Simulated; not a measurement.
# GaSb (F-43m): pressure against volume, fitted and tested on a withheld row

The database entry behind the starting cell differs from later determinations by our own check (about 0.4 % long), so it need not match the best structure at ambient conditions.

System: GaSb (F-43m), 1 Ga and 1 Sb in the cell. From the study “Phonons of GaSb (F-43m) against volume”.

Method: DFT r2SCAN, scalar-relativistic, plane waves, PAW; PAW set soft_1. Settings shared by all rows: cutoff 500 eV, Gaussian occupations, smearing width 0.02 eV. Spin-orbit coupling is left out, which can matter for the heavy elements here. The PAW files were made for PBE; the program adapts parts of them to the functional of the run, but their partial waves stay those of PBE, an approximation that was not tested in this session. Only the zone centre was solved, so an instability at another wavevector cannot show here. The k mesh is shifted off Γ, so the gap on the mesh misses a band edge that lies there. The shift also lowers the symmetry that the program can use, which splits degenerate modes slightly; labels are left out.

Each row is one cell with its response, relaxed at fixed volume as far as symmetry leaves anything free; energies are extrapolated to zero smearing, and E0 is that at rest; shape and atoms are relaxed in each cell where symmetry leaves them free; all runs use 12×12×12 k points and Gaussian smearing of 0.02 eV.

Computed values, one withheld:

```tsv
volume (Å³/atom)	pressure (GPa)
25.964	7.154
26.541	5.377
27.118	3.793
27.695	2.379
28.272	?
28.561	0.540
28.849	-0.006
29.426	-1.009
30.003	-1.902
30.58	-2.698
```

Choose a law, fit it, and give the withheld pressure (volume = 28.272 Å³/atom).

**Law.** The bulk modulus is B = −dP/d ln V, and it changes with volume, so the pressure is fitted as a parabola in u = ln(V/28.561). In symbols, P = c0 + c1 u + c2 u², with pressure in GPa.

**Fit.** Least squares on 9 rows gives c0 = 0.53151, c1 = -56.2669 and c2 = 136.008.

```tsv
volume (Å³/atom)	u	computed	fit	computed − fit
25.964	-0.095331	7.154	7.1315	0.0225
26.541	-0.073351	5.377	5.3906	-0.0136
27.118	-0.051844	3.793	3.8142	-0.0212
27.695	-0.03079	2.379	2.3929	-0.0139
28.561	0	0.540	0.5315	0.0085
28.849	0.010033	-0.006	-0.0193	0.0133
29.426	0.029836	-1.009	-1.0262	0.0172
30.003	0.049255	-1.902	-1.9100	0.0080
30.58	0.068304	-2.698	-2.6772	-0.0208
```

At V = 28.561, where u = 0, the slope gives B = −dP/d ln V = 56.3 GPa. The fit crosses zero pressure at u = 0.00967, V = 28.84 Å³/atom.

**Prediction.** At volume = 28.272 Å³/atom, u = -0.01017, so the law predicts 1.1178 GPa. The computed value is 1.118 GPa, within one unit of its last digit of the prediction. The row lies between fitted rows, so this is an interpolation. The miss is of the size of the rounding of the printed values.

Wall times in the study that this comes from, which may hold more runs than are used here (r2SCAN, GaSb, 2 atoms, cutoff 500 eV), all on 4 threads of AMD EPYC 9B45 (Zen 5), shared host:

| run | k-mesh | runs | wall time |
| --- | --- | --- | --- |
| cell relaxation | 10×10×10 | 1 | 4.1 s |
| cell relaxation | 12×12×12 | 10 | 6.7 to 11 s each |
| DFPT phonons | 12×12×12 | 10 | 37 to 52 s each |

[Logs are printed without paths, hosts, clocks, repeated set-up lines and the standing remarks that a program may print on its own settings, such as how far it seeks lower states.]

[Hosts, paths, dates, database ids (printed as entryN), source tags and the programs' standing remarks are cut or masked in the printed files.]
